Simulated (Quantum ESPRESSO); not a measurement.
# Ac: pressure against volume, fitted and tested on a withheld row

System: Ac, 1 Ac in the cell, space group Fm-3m. From the study “Ac (Fm-3m): a volume series of phonon spectra”.

Method: DFT PBE, scalar-relativistic, plane waves, PSlibrary 1.0.0 PAW pseudopotentials (Quantum ESPRESSO 7.5). Settings shared by all rows: cutoff 48 Ry, 12×12×12 k-mesh, Marzari-Vanderbilt occupations, smearing width 0.02 Ry, SCF threshold 1.00e-12 Ry.

Each row is one run; the cell is scaled evenly and the fractional positions agree within 0.0002.

Computed values, one withheld (times on 8 MPI ranks of Arm Neoverse V1, shared host):

```csv
volume (Å³/atom),pressure (GPa),time
35.953,8.055,5.8 s
36.702,7.068,5.8 s
37.451,6.168,5.8 s
38.201,?,5.9 s
38.95,4.588,6.2 s
39.699,3.893,6.4 s
```

Q: What pressure should the row at volume = 38.201 Å³/atom hold? Fit a suitable law to the other rows.

**Law.** The bulk modulus is B = −dP/d ln V, and it changes with volume, so the pressure is fitted as a parabola in u = ln(V/38.201). In symbols, P = c0 + c1 u + c2 u², with pressure in GPa.

**Fit.** Least squares on 5 rows gives c0 = 5.3401, c1 = -40.3435 and c2 = 72.3666.

```csv
volume (Å³/atom),u,computed,fit,computed − fit
35.953,-0.060649,8.055,8.0531,0.0019
36.702,-0.04003,7.068,7.0710,-0.0030
37.451,-0.019828,6.168,6.1685,-0.0005
38.95,0.019417,4.588,4.5840,0.0040
39.699,0.038464,3.893,3.8954,-0.0024
```

At V = 38.201, where u = 0, the slope gives B = −dP/d ln V = 40.3 GPa.

**Prediction.** At volume = 38.201 Å³/atom, u = 0, so the law predicts 5.3401 GPa. The computed value is 5.344 GPa, 0.0039 above the prediction (0.1 % of it). The row lies between fitted rows, so this is an interpolation. The miss is 1.5 times the rms residual of the fit, 0.0026.

[Logs are printed without paths, hosts, clocks, repeated set-up lines and the standing remarks that a program may print on its own settings, such as how far it seeks lower states.]

[Hosts, paths, dates, database ids (printed as entryN), source tags and the programs' standing remarks are cut or masked in the printed files.]

[A step with changed settings may run another functional than the one named; its input shows which.]
